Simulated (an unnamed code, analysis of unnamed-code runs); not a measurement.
# O_Br in monolayer CdBr2: energy, spin and levels, part 3 of 3

We look for the structure, spin, formation energy and gap states of neutral O_Br in monolayer CdBr2. Model: a cell of 27 host atoms with 1 Br taken out and 1 O put in.

unnamed code; plane-wave PAW DFT, PBE; supercells relaxed in a periodic cell with vacuum, the primitive cell and the final single points with the Coulomb interaction cut along the normal.

So far, gap on the k-mesh (eV): step 4 (band edges against the vacuum level) 3.24.

## (6) Energies and states on the vacuum scale

Level of this step: plane-wave PAW DFT, PBE, Coulomb cut-off along the normal; single point of a defect in a monolayer on the structure relaxed with PBE (unnamed code).

Single points with the cut-off give energies without the images along the normal, and levels against the vacuum; the images in the plane remain.

The cell differs from the one that the last finished run ended in (c 17.000 → 33.000 Å).

q0_M1.point.pbe/input.yaml reads:

```yaml
crystal:
  lattice:
    - [12.1830194, 0.0, 0.0]
    - [-6.0915097, 10.55080429, 0.0]
    - [0.0, 0.0, 33.0]
  atoms:
    - { symbol: Cd, position: [0.22314038, 0.11189443, 0.50187044] }
    - { symbol: Br, position: [0.00035466, 0.00088213, 0.45488653] }
    - { symbol: Br, position: [0.11768462, 0.22904293, 0.54856975] }
    - { symbol: Cd, position: [0.23447474, 0.45058918, 0.50020419] }
[... 1 atom line left out ...]
    - { symbol: Br, position: [0.11776592, 0.55582396, 0.5485627] }
[... 6 atom lines left out ...]
    - { symbol: Cd, position: [0.55047273, 0.45050738, 0.5002242] }
[... 1 atom line left out ...]
    - { symbol: O, position: [0.44537769, 0.55623795, 0.51978266] }
    - { symbol: Cd, position: [0.55081663, 0.76720486, 0.50039193] }
[... 10 atom lines left out ...]
    - { symbol: Br, position: [0.77255394, 0.883875, 0.54861841] }
  periodic: [true, true, false]
basis:
  ecutwfc: 420
  xc_grid: 2
hamiltonian:
  xc: pbe
kpoints:
  mp_grid: { grid: [2, 2, 1] }
magnetization:
  spin_polarized: true
  initial_magnetization: 1
  spin_locking: { lock_magnetization: hard }
scf:
  occupations: { method: fixed }
  max_iter: 80
output:
  forces: true
  eigenvalues: true
  eigenstates: { localisation: true }
  populations: true
  band_densities: [{ bands: [v1, v1] }, { bands: [c1, c1] }]
  dos: { e_range: [-4, 4], de: 0.05, method: smearing }
  write_density: true
  write_potential: true
  volumetric_format: npy
checkpoint:
  write: "../q0_M1.point.pbe.run"
  compress: false
  write_wavefunctions: false
  write_every: 100000
```

Started as:

```bash
> dft run input.yaml --threads 4 --pin off --max-ram 10362MiB --backend cpu --events-out ev --progress --plain --runs-dir out
```

Numbers of over 12 decimals in the logs are rounded to 6 here.

The program printed:

```text
[...]
Crystal: 27 atoms, lattice volume = 4241.842 Å³
Basis set: ecut = 420 eV, 82977 PW (Γ), exchange–correlation on 180×180×450 points (8 copies of the dense FFT grid, shifted against one another)
Bands: 184, of which v1, the nominal top of the filled ones, is band 153 counted from 1 (152 counted from 0)
Symmetry: 1 space group operations
[...]
k-points: 4
[...]
Starting moments: Σ|m| = 1 μB on 27 of 27 sites
[...]
SCF iter   1: F=—  HF=-122197.784086 eV  |F-HF|=—  |Δ(HF+E_count)|=         —  Δρ=9.27e-3 (↑9.27e-3 ↓9.25e-3)  dr2=2.70e1  dr2_m=1.29e-2  M=1.000 μB ∫|m|=1.033 μB  β_m=0.30  ethr=3.10e-3  ⟨swp⟩=5.2  Hψ=5530  notcnv=0  defer=220
[...]
SCF iter  18: F=-122191.376733 eV  HF=-122191.376733 eV  |F-HF|=8.00e-10  |Δ(HF+E_count)|=   8.16e-9  Δρ=2.59e-7 (↑1.86e-7 ↓2.59e-7)  dr2=1.57e-9  dr2_m=1.60e-9  M=1.000 μB ∫|m|=1.122 μB  ethr=2.22e-11  ⟨swp⟩=10.1  Hψ=9732  notcnv=0
SCF 1 converged in 18 iterations: F = -122191.376733 eV  dr2 = 1.57e-9
[...]
WARN: The output density's exchange-correlation potential varies sharply where the density is thin. Do not read a vacuum level from v_tot or v_xc, or from such a field of the output density. [...]
SCF converged after 18 iterations
[...]
Magnetization: 1.0000 μB (153.0000 up, 152.0000 down)
Absolute magnetization: 1.1206 μB (∫|ρ↑−ρ↓|, with the PAW one-centre terms)
[...]
Per-site moments (μB) at R_I (Å): [(8.817706638812179e-5, 1.158445), (0.0024599, 1.161050), (0.000258216, 1.159130), [... 24 left out ...]
Free energy (F): -122191.376733 eV
[...]
Internal energy: -122191.376733 eV  (E = F + TS)
E sigma→0 (E₀):  -122191.376733 eV
Fermi energy:    -7.259983 (↑ -7.292085, ↓ -7.259983) eV
[...]
--- Forces (eV/Å), atoms counted from 1 ---
  atom   1  Cd    -0.00160591     0.00775254    -0.00666641
  atom   2  Br    -0.00199150    -0.00025267    -0.00198292
  atom   3  Br     0.00279277    -0.00187757    -0.00207276
  atom   4  Cd    -0.00912943    -0.00337759     0.00201194
  [... 1 atom left out ...]
  atom   6  Br     0.00028473    -0.00084715    -0.00131415
  [... 5 atoms left out ...]
  atom  12  Br    -0.00201858     0.00187927     0.00217839
  atom  13  Cd     0.00843866    -0.00322739    -0.00008035
  atom  14  Br    -0.00099737    -0.00297818     0.00650982
  atom  15  O     -0.00084681    -0.00183084     0.00373965
  atom  16  Cd    -0.00137735     0.00768252     0.00066359
  atom  17  Br    -0.00363874     0.00131082     0.00000960
  [... 8 atoms left out ...]
  atom  26  Br     0.00443865     0.00272437     0.00196941
  [... 1 atom left out ...]
  max |Σ_I F_I| component: 3.23e-6 eV/Å
--- Band table (eV; the first three rows and the last of 8) ---
[...]
[... further k-points left out ...]
  ° read free of the cell's end (the report's vacuum.weakly_bound_levels)
--- Löwdin populations: 27 sites ---
  site symbol       q [e]    m [muB]
     0     Cd     18.7464    -0.0001
     1     Br      7.5237     0.0028
     2     Br      7.5322     0.0001
     3     Cd     18.7060    -0.0031
  [... 1 atom left out ...]
     5     Br      7.5323     0.0001
  [... 5 atoms left out ...]
    11     Br      7.5319     0.0000
    12     Cd     18.7059    -0.0031
    13     Br      7.5083     0.0479
    14      O      6.7457     0.8629
    15     Cd     18.7057    -0.0030
    16     Br      7.5069     0.0504
  [... 8 atoms left out ...]
    25     Br      7.5069     0.0509
  [... 1 atom left out ...]
  spilling = 0.005660 (of n_electrons = 305.000000)
--- Band densities, each state counted as filled ---
  window                                       electrons  max residual (eV)  cut levels
  bands: [v1, v1]                    1.000000 + 1.000000             3.1e-4           0
  bands: [c1, c1]                    1.000000 + 1.000000             4.0e-4           0
```

Wall time 6.3 min (4 threads of Arm Neoverse V1, shared host); peak memory 8 GiB.

With the cut-off the largest force on the relaxed structure is 0.010 eV/Å, so the structure stays at rest.

From eigenstates.tsv, first k-point; energies on the run's zero. The participation number counts the atoms that a state is spread over, of 27; bands count from 0.

```
spin  band  energy (eV)  occupation  participation  largest share on  share
down   146       -7.346        1.00           13.4               Br8   0.15
down   147       -7.303        1.00           13.7               Br5   0.10
down   148       -7.292        1.00           16.8              Br26   0.11
down   149       -7.291        1.00           16.7              Br14   0.11
down   150       -7.277        1.00            9.8              Br20   0.18
down   151       -7.276        1.00            9.6               O15   0.18
down   152       -6.850        0.00            1.6               O15   0.79
down   153       -4.093        0.00           25.9              Cd13   0.05
down   154       -3.290        0.00           17.9              Cd25   0.09
down   155       -3.268        0.00           18.4              Cd10   0.13
down   156       -3.265        0.00           14.4              Cd10   0.17
  up   147       -7.356        1.00           14.8              Br26   0.11
  up   148       -7.351        1.00           15.1               Br2   0.12
  up   149       -7.351        1.00           15.1               Br8   0.13
  up   150       -7.305        1.00           15.9              Br26   0.10
  up   151       -7.304        1.00           11.7              Br24   0.14
  up   152       -7.303        1.00           11.9               Br6   0.15
  up   153       -4.112        0.00           25.7              Cd13   0.05
  up   154       -3.314        0.00           19.5               Cd4   0.09
  up   155       -3.276        0.00           18.8              Cd10   0.10
  up   156       -3.266        0.00           13.4              Cd10   0.19
  up   157       -3.265        0.00           12.4              Cd22   0.17
```

Under PBE at the first k-point of a 2×2×1 Γ-centred mesh, the highest filled state is spin down, spread over 10 of 27 atoms, and the lowest empty one, 0.43 eV above it, is spin down, spread over 2 of 27 atoms.

Löwdin populations of the atoms near the centre, and their excess over far atoms of the same element, which can also hold differences between inequivalent host sites (the log counts sites from 0):

```
atom  distance from the centre (Å)  electrons  excess
 O15                          0.92      6.746       -
 Cd4                          2.71     18.706  -0.041
Cd13                          2.72     18.706  -0.041
Cd16                          2.72     18.706  -0.041
 Br3                          3.98      7.532   0.005
 Br6                          3.98      7.532   0.005
Br17                          3.98      7.507  -0.020
Br14                          3.99      7.508  -0.019
```

The largest moments in the atoms' spheres: O15 0.77, Br26 0.04, Br17 0.04, Br14 0.04, Cd16 0.00, Cd13 0.00 μB.

Spin density in the ca plane at fractional y = 0.556, through the centre, with atoms of Br and O within 0.45 Å of it.

Values in units of 1e-1 e/Å³, 13 rows by 16 columns, each cell a mean:
```
0.0 0.0 0.0 0.0 0.0 0.0 0.0 0.0 0.0 0.0 0.0 0.0 0.0 0.0 0.0 0.0
0.0 0.0 0.0 0.0 0.0 0.0 0.0 0.0 0.0 0.0 0.0 0.0 0.0 0.0 0.0 0.0
0.0 0.0 0.0 0.0 0.0 0.0 0.0 0.0 0.0 0.0 0.0 0.0 0.0 0.0 0.0 0.0
0.0 0.0 0.0 0.0 0.0 0.0 0.0 0.0 0.0 0.0 0.0 0.0 0.0 0.0 0.0 0.0
0.0 0.0 0.0 0.0 0.0 0.0 0.0 0.0 0.0 0.0 0.0 0.0 0.0 0.0 0.0 0.0
0.0 0.0 0.0 0.0 0.0 0.0 0.0 0.0 0.0 0.0 0.0 0.0 0.0 0.0 0.0 0.0
0.0 0.0 0.0 0.0 0.0 0.0 1.7 2.7 0.3 0.0 0.0 0.0 0.0 0.0 0.0 0.0
0.0 0.0 0.0 0.0 0.0 0.0 3.1 5.3 0.4 0.0 0.0 0.0 0.0 0.0 0.0 0.0
0.0 0.0 0.0 0.0 0.0 0.0 0.0 0.0 0.0 0.0 0.0 0.0 0.0 0.0 0.0 0.0
0.0 0.0 0.0 0.0 0.0 0.0 0.0 0.0 0.0 0.0 0.0 0.0 0.0 0.0 0.0 0.0
0.0 0.0 0.0 0.0 0.0 0.0 0.0 0.0 0.0 0.0 0.0 0.0 0.0 0.0 0.0 0.0
0.0 0.0 0.0 0.0 0.0 0.0 0.0 0.0 0.0 0.0 0.0 0.0 0.0 0.0 0.0 0.0
0.0 0.0 0.0 0.0 0.0 0.0 0.0 0.0 0.0 0.0 0.0 0.0 0.0 0.0 0.0 0.0
```
Columns run along c (16.0 Å, from fractional 0.31 to 0.79 of the cell), rows up along a (12.2 Å). Atoms in or near the plane, at fractional coordinates: Br at (0.55, 0.12), O at (0.52, 0.45), Br at (0.55, 0.77).

Electrostatic potential energy in the ca plane at fractional y = 0.556, through the centre, with atoms of Br and O within 0.45 Å of it. With pseudopotentials it is smooth inside the atoms' cores, unlike the true potential.

Ten even steps from '0' (-25 eV) to '9' (0 eV), each cell a mean:
```
99999999999988777767889999999999999999999999
99999999999987777667889999999999999999999999
99999999999998888778888899999999999999999999
99999999999999999888743478999999999999999999
99999999999999999987200017999999999999999999
99999999999999999986100006999999999999999999
99999999999999999987400048999999999999999999
99999999999999888888776789999999999999999999
99999999999988887667889999999999999999999999
99999999999988777656789999999999999999999999
99999999999998887777899999999999999999999999
99999999999999998876689999999999999999999999
99999999999999999720038999999999999999999999
99999999999999999710018999999999999999999999
99999999999999998864479999999999999999999999
99999999999999888778899999999999999999999999
99999999999988877666889999999999999999999999
99999999999987777667889999999999999999999999
99999999999998888778877889999999999999999999
99999999999999999888521258999999999999999999
99999999999999999986100016999999999999999999
99999999999999999986100016999999999999999999
99999999999999999988621258999999999999999999
99999999999999888888887899999999999999999999
```
Columns run along c (16.0 Å, from fractional 0.31 to 0.79 of the cell; values clipped at the 3rd and 97th percentile), rows up along a (12.2 Å). Atoms in or near the plane, at fractional coordinates: Br at (0.55, 0.12), O at (0.52, 0.45), Br at (0.55, 0.77).

Valence density in the ca plane at fractional y = 0.556, through the centre, with atoms of Br and O within 0.45 Å of it. It is the smooth field of the valence electrons, not physical close to the nuclei.

Values in e/Å³, 13 rows by 16 columns, each cell a mean:
```
0.0 0.0 0.0 0.0 0.2 0.3 0.2 0.1 0.0 0.0 0.0 0.0 0.0 0.0 0.0 0.0
0.0 0.0 0.0 0.0 0.1 0.1 0.1 0.2 0.3 0.0 0.0 0.0 0.0 0.0 0.0 0.0
0.0 0.0 0.0 0.0 0.0 0.0 0.1 0.8 0.8 0.2 0.0 0.0 0.0 0.0 0.0 0.0
0.0 0.0 0.0 0.0 0.0 0.0 0.1 0.7 0.8 0.2 0.0 0.0 0.0 0.0 0.0 0.0
0.0 0.0 0.0 0.0 0.2 0.2 0.2 0.1 0.1 0.0 0.0 0.0 0.0 0.0 0.0 0.0
0.0 0.0 0.0 0.0 0.1 0.2 0.2 0.1 0.0 0.0 0.0 0.0 0.0 0.0 0.0 0.0
0.0 0.0 0.0 0.0 0.0 0.0 0.6 2.0 0.1 0.0 0.0 0.0 0.0 0.0 0.0 0.0
0.0 0.0 0.0 0.0 0.0 0.0 0.9 2.9 0.1 0.0 0.0 0.0 0.0 0.0 0.0 0.0
0.0 0.0 0.0 0.0 0.1 0.1 0.2 0.2 0.0 0.0 0.0 0.0 0.0 0.0 0.0 0.0
0.0 0.0 0.0 0.0 0.2 0.3 0.2 0.1 0.1 0.0 0.0 0.0 0.0 0.0 0.0 0.0
0.0 0.0 0.0 0.0 0.1 0.1 0.1 0.5 0.7 0.1 0.0 0.0 0.0 0.0 0.0 0.0
0.0 0.0 0.0 0.0 0.0 0.0 0.1 0.8 0.8 0.3 0.0 0.0 0.0 0.0 0.0 0.0
0.0 0.0 0.0 0.0 0.1 0.1 0.1 0.3 0.5 0.1 0.0 0.0 0.0 0.0 0.0 0.0
```
Columns run along c (16.0 Å, from fractional 0.31 to 0.79 of the cell), rows up along a (12.2 Å). Atoms in or near the plane, at fractional coordinates: Br at (0.55, 0.12), O at (0.52, 0.45), Br at (0.55, 0.77).

Formation energy from total energies, with Br (solid Br2 (Cmce)) and O (O2 molecule) as references:

```
total moment (μB)  formation energy (eV)
                1                   1.61
```

At the limits that the elements set: 1.61 eV (Br-rich) and 0.29 eV (Cd-rich); other compounds of these elements are not counted.

Levels in the gap that spread over about a quarter of the atoms at most (wider ones, and those within about 0.1 eV of an edge, are left out):

```
spin  occupation  above the perfect sheet's valence top (eV)  atoms it spreads over
down        0.00                                        0.45                    1.6
```

## (7) Outcome

| Item | Value |
| --- | --- |
| valence top of the perfect sheet below vacuum | 7.30 eV |
| gap of the perfect sheet (PBE) | 3.24 eV |
| largest displacement, common shift taken out | 0.92 Å |
| atoms nearest to the centre | O 0.92, Cd 2.71, Cd 2.72, Cd 2.72, Br 3.98, Br 3.98, Br 3.98, Br 3.99, Br 3.99, Br 3.99, Br 3.99, Br 4.00, Br 4.00 Å |
| formation energy, elements as references (PBE) | 1.61 eV |
| moment of the lowest state among those obtained | 1 μB |
| levels over 0.1 eV inside the gap, on about a quarter of the atoms or fewer | 1 |

Under PBE the neutral defect costs 1.61 eV against the perfect sheet and the elements' reference phases, with the moment held at 1 μB, the only one obtained. 1 localised Kohn–Sham level lies inside the gap, counting those on about a quarter of the atoms or fewer and clear of the band edges; the lowest empty one is 2.79 eV below the conduction bottom. Not obtained: single point, charge 0, HSE06 at 1 μB (time limit). What this leaves open: the images lie 12.2 Å apart in the plane; semilocal functionals make the gap too small and spread bound carriers; Kohn–Sham levels are not transition levels, and excitons, strong in sheets, are left out; the binding of the gas molecule that sets a chemical potential is uncorrected; a free-standing sheet, no substrate.

[Logs are printed without paths, hosts, clocks, repeated set-up lines and the standing remarks that a program may print on its own settings, such as how far it seeks lower states.]

[Hosts, paths, dates, database ids (printed as entryN), source tags and the programs' standing remarks are cut or masked in the printed files.]

[Maps of the electrostatic potential energy from the unnamed code leave out the sawtooth potential of an applied field or a dipole correction, so their vacuum need not be flat.]
